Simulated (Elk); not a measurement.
# Which kernel shows the exciton? All-electron spectra of CsHgF3 (Pm-3m), part 2 of 2

Can a cheap TDDFT kernel stand in for the Bethe-Salpeter equation in CsHgF3 (Pm-3m)?

Elk 11.2.3 (patched build); LDA with a scissors shift, linear response and BSE, all-electron APW+lo. Known limits of the many-body steps: not at the basis limit; bindings not settled in the k mesh.

So far. Step 8 (Adiabatic LDA kernel): ε(0) = 2.72, tallest peak 3.47 at 6.96 eV. Step 10 (BSE): ε(0) = 1.77, tallest peak 5.50 at 5.46 eV; lowest state 4.705 eV.

### Step 11. BSE, triplet (no exchange term)

Level of this step: Bethe-Salpeter equation on LDA with a scissors shift, all-electron APW+lo (Elk).

The input, elk.in:

```
tasks
  185
  186
  187

xctype
  3

rgkmax
  8.5

gmaxvr
  18.0

lmaxapw
  10

lmaxo
  8

nxlo
  2

lorbcnd
  .true.

autolinengy
  .true.

tshift
  .false.

ngridk
  4 4 4

vkloff
  0.05 0.15 0.25

nempty
  10

swidth
  0.00551

scissor
  0.10209

gmaxrf
  2.5

wplot
  287 100 0
  0.0 0.5279

optcomp
  1 1
  2 2
  3 3

nvbse
  4

ncbse
  4

hxbse
  .false.

sppath
  './'

avec
  8.6360483895 0.0000000000 0.0000000000
  0.0000000000 8.6360483895 0.0000000000
  0.0000000000 0.0000000000 8.6360483895

atoms
  3
  'Cs.in'
  1
  0.0000000000 0.0000000000 0.0000000000
  'Hg.in'
  1
  0.5000000000 0.5000000000 0.5000000000
  'F.in'
  3
  0.0000000000 0.5000000000 0.5000000000
  0.5000000000 0.0000000000 0.5000000000
  0.5000000000 0.5000000000 0.0000000000
```

Started as:

```sh
$ OMP_NUM_THREADS=4 elk > log
```

Numbers of over 12 decimals in the logs are rounded to 6 here.

What it wrote:

```text
┌─────────────────────────────────┐
│ Elk code version 11.2.3 started │
└─────────────────────────────────┘

┌────────────────────┐
│ Current task : 185 │
└────────────────────┘
Info(checkmt): changed muffin-tin radius of species 2 (Hg) from   2.8000 to   2.4897
Info(checkmt): changed muffin-tin radius of species 3 (F) from   2.0000 to   1.7783

Info(writehmlbse): setting up BSE Hamiltonian matrix
Info(hmldbse): 1 of 64 k-points
Info(hmldbse): 4 of 64 k-points
[... further progress lines ...]

Info(writehmlbse): BSE Hamiltonian matrix written to HMLBSE.OUT

┌────────────────────┐
│ Current task : 186 │
└────────────────────┘
Info(writeevbse): diagonalising the BSE Hamiltonian matrix

Info(writeevbse):
 BSE eigenvectors and eigenvalues written to EVBSE.OUT
 BSE eigenvalues written to EIGVAL_BSE.OUT

┌────────────────────┐
│ Current task : 187 │
└────────────────────┘

Info(dielectric_bse):
 dielectric tensor written to EPSILON_BSE_ij.OUT
 for components
  i = 1, j = 1
  i = 2, j = 2
  i = 3, j = 3

┌──────────────────┐
│ Elk code stopped │
└──────────────────┘
```

Run time: 2.9 min. Hardware: 4 threads of Arm Neoverse V2, shared host; peak memory 0.4 GiB.

The lowest triplet lies at 4.589 eV; without spin-orbit coupling triplets are dark, so no spectrum is read.

### Step 12. BSE, no direct term

Edit elk.in of step 11 so:

```diff
@@ -65,3 +65,3 @@
 
-hxbse
+hdbse
   .false.
```

Started as:

```sh
$ OMP_NUM_THREADS=4 elk > log
```

What it wrote:

```text
┌─────────────────────────────────┐
│ Elk code version 11.2.3 started │
└─────────────────────────────────┘

┌────────────────────┐
│ Current task : 185 │
└────────────────────┘
Info(checkmt): changed muffin-tin radius of species 2 (Hg) from   2.8000 to   2.4897
Info(checkmt): changed muffin-tin radius of species 3 (F) from   2.0000 to   1.7783

Info(writehmlbse): setting up BSE Hamiltonian matrix
Info(hmlxbse): 1 of 64 k-points
Info(hmlxbse): 2 of 64 k-points
[... further progress lines ...]

Info(writehmlbse): BSE Hamiltonian matrix written to HMLBSE.OUT

┌────────────────────┐
│ Current task : 186 │
└────────────────────┘
Info(writeevbse): diagonalising the BSE Hamiltonian matrix

Info(writeevbse):
 BSE eigenvectors and eigenvalues written to EVBSE.OUT
 BSE eigenvalues written to EIGVAL_BSE.OUT

┌────────────────────┐
│ Current task : 187 │
└────────────────────┘

Info(dielectric_bse):
 dielectric tensor written to EPSILON_BSE_ij.OUT
 for components
  i = 1, j = 1
  i = 2, j = 2
  i = 3, j = 3

┌──────────────────┐
│ Elk code stopped │
└──────────────────┘
```

Run time: 50 s. Hardware: 4 threads; peak memory 0.43 GiB; 4.8 min of CPU time.

ε(0) = 1.61, tallest peak 3.14 at 7.01 eV; lowest state 5.477 eV.

### Step 13. BSE, fewer transitions

Edit elk.in of step 12 so:

```diff
@@ -60,9 +60,6 @@
 nvbse
-  4
+  3
 
 ncbse
-  4
-
-hdbse
-  .false.
+  3
```

Started as:

```sh
$ OMP_NUM_THREADS=4 elk > log
```

What it wrote:

```text
┌─────────────────────────────────┐
│ Elk code version 11.2.3 started │
└─────────────────────────────────┘

┌────────────────────┐
│ Current task : 185 │
└────────────────────┘
Info(checkmt): changed muffin-tin radius of species 2 (Hg) from   2.8000 to   2.4897
Info(checkmt): changed muffin-tin radius of species 3 (F) from   2.0000 to   1.7783

Info(writehmlbse): setting up BSE Hamiltonian matrix
Info(hmlxbse): 1 of 64 k-points
Info(hmlxbse): 3 of 64 k-points
[... further progress lines ...]

Info(writehmlbse): BSE Hamiltonian matrix written to HMLBSE.OUT

┌────────────────────┐
│ Current task : 186 │
└────────────────────┘
Info(writeevbse): diagonalising the BSE Hamiltonian matrix

Info(writeevbse):
 BSE eigenvectors and eigenvalues written to EVBSE.OUT
 BSE eigenvalues written to EIGVAL_BSE.OUT

┌────────────────────┐
│ Current task : 187 │
└────────────────────┘

Info(dielectric_bse):
 dielectric tensor written to EPSILON_BSE_ij.OUT
 for components
  i = 1, j = 1
  i = 2, j = 2
  i = 3, j = 3

┌──────────────────┐
│ Elk code stopped │
└──────────────────┘
```

Elapsed: 2.6 min, on 4 threads; peak memory 0.41 GiB; 13 min of CPU time.

ε(0) = 1.72, tallest peak 5.38 at 5.46 eV; lowest state 4.713 eV.

### Step 14. BSE, beyond Tamm-Dancoff

Edit elk.in of step 13 so:

```diff
@@ -60,6 +60,9 @@
 nvbse
-  3
+  4
 
 ncbse
-  3
+  4
+
+bsefull
+  .true.
```

Started as:

```sh
$ OMP_NUM_THREADS=4 elk > log
```

What it wrote:

```text
┌─────────────────────────────────┐
│ Elk code version 11.2.3 started │
└─────────────────────────────────┘

┌────────────────────┐
│ Current task : 185 │
└────────────────────┘
Info(checkmt): changed muffin-tin radius of species 2 (Hg) from   2.8000 to   2.4897
Info(checkmt): changed muffin-tin radius of species 3 (F) from   2.0000 to   1.7783

Info(writehmlbse): setting up BSE Hamiltonian matrix
Info(hmlxbse): 1 of 64 k-points
Info(hmlxbse): 2 of 64 k-points
[... further progress lines ...]

Info(writehmlbse): BSE Hamiltonian matrix written to HMLBSE.OUT

┌────────────────────┐
│ Current task : 186 │
└────────────────────┘
Info(writeevbse): diagonalising the BSE Hamiltonian matrix

Info(writeevbse):
 BSE eigenvectors and eigenvalues written to EVBSE.OUT
 BSE eigenvalues written to EIGVAL_BSE.OUT

┌────────────────────┐
│ Current task : 187 │
└────────────────────┘

Info(dielectric_bse):
 dielectric tensor written to EPSILON_BSE_ij.OUT
 for components
  i = 1, j = 1
  i = 2, j = 2
  i = 3, j = 3

┌──────────────────┐
│ Elk code stopped │
└──────────────────┘
```

It took 6.5 min on 4 threads; peak memory 0.48 GiB; 26 min of CPU time.

ε(0) = 1.77, tallest peak 5.47 at 5.46 eV; lowest state 4.705 eV.

### Step 15. BSE, more valence bands than there are

Edit elk.in of step 14 so:

```diff
@@ -60,3 +60,3 @@
 nvbse
-  4
+  200
 
@@ -64,5 +64,2 @@
   4
-
-bsefull
-  .true.
```

Started as:

```sh
$ OMP_NUM_THREADS=4 elk > log
```

What it wrote:

```text
┌─────────────────────────────────┐
│ Elk code version 11.2.3 started │
└─────────────────────────────────┘

┌────────────────────┐
│ Current task : 185 │
└────────────────────┘
Info(checkmt): changed muffin-tin radius of species 2 (Hg) from   2.8000 to   2.4897
Info(checkmt): changed muffin-tin radius of species 3 (F) from   2.0000 to   1.7783

Error(genidxbse): not enough valence states, reduce nvbse
```

Elapsed: 0.72 s, on 4 threads; peak memory 0.19 GiB.

The run stopped with an error after 0.72 s.

The program's words: Error(genidxbse): not enough valence states, reduce nvbse

The fault put into this input: more valence bands than there are.

### Step 16. The spectra together

All on the shifted 4×4×4 mesh, broadened by 0.15 eV. Times are wall times on 4 threads of Arm Neoverse V2, shared host, good to a factor of about two. BSE times leave out the screening step.

```
                          level  ε(0)  tallest peak (eV)  height  lowest state (eV)  binding (eV)     time
          independent particles  2.85              14.11    3.61                  -             -    6.4 s
          RPA with local fields  2.68               6.96    3.49                  -             -     64 s
               bootstrap kernel  3.25               6.26    8.84                  -             -     64 s
           adiabatic LDA kernel  2.72               6.96    3.47                  -             -     70 s
                            BSE  1.77               5.46    5.50              4.705         0.768  3.7 min
BSE, triplet (no exchange term)     -                  -       -              4.589         0.884  2.9 min
            BSE, no direct term  1.61               7.01    3.14              5.477        -0.004     50 s
         BSE, fewer transitions  1.72               5.46    5.38              4.713         0.759  2.6 min
       BSE, beyond Tamm-Dancoff  1.77               5.46    5.47              4.705         0.768  6.5 min
```

### Step 17. Results

| Item | Value |
| --- | --- |
| LDA gap | 0.42 eV |
| TB09 gap | 3.04 eV (loop not fully converged; the shift rests on it) |
| lowest exciton, BSE | 4.71 eV (not settled in the k mesh) |
| kernel nearest to BSE | bootstrap kernel |

In words: Judged by the weight under ε₂ up to 1 eV above the direct gap, bootstrap kernel comes nearest to BSE (109 % of it); the others hold 31 % (RPA with local fields), 31 % (adiabatic LDA kernel) and 31 % (independent particles). BSE puts the lowest exciton at 4.71 eV, 0.77 eV under the least direct gap on this mesh; one mesh cell's Coulomb term is 0.84 eV, so the binding is not shown settled. Local fields lower ε(0) from 2.85 to 2.68. BSE gives 1.77 from its narrow window of bands, against 1.61 without the direct term. No kernel puts its tallest peak under the direct gap; smaller peaks under it are not judged by this test. The variant «triplet (no exchange term)» moves the lowest state by −0.116 eV. The variant «no direct term» moves the lowest state by +0.772 eV. The variant «fewer transitions» moves the lowest state by +0.008 eV. The variant «beyond Tamm-Dancoff» moves the lowest state by under 1 meV. The mesh is coarse, so peak shapes are jagged and only trends between levels carry over. The shifted mesh breaks the symmetry, so axes that should agree can differ.

[Paths, hosts, dates, memory and timing lines, banners, echoed tables and standing remarks are left out of the program output.]

[Logs are printed without paths, hosts, clocks, repeated set-up lines and the standing remarks that a program may print on its own settings, such as how far it seeks lower states.]

[Runs of the session that timed out or met a known fault of the program may be left out.]

[Hosts, paths, dates, database ids (printed as entryN), source tags and the programs' standing remarks are cut or masked in the printed files.]
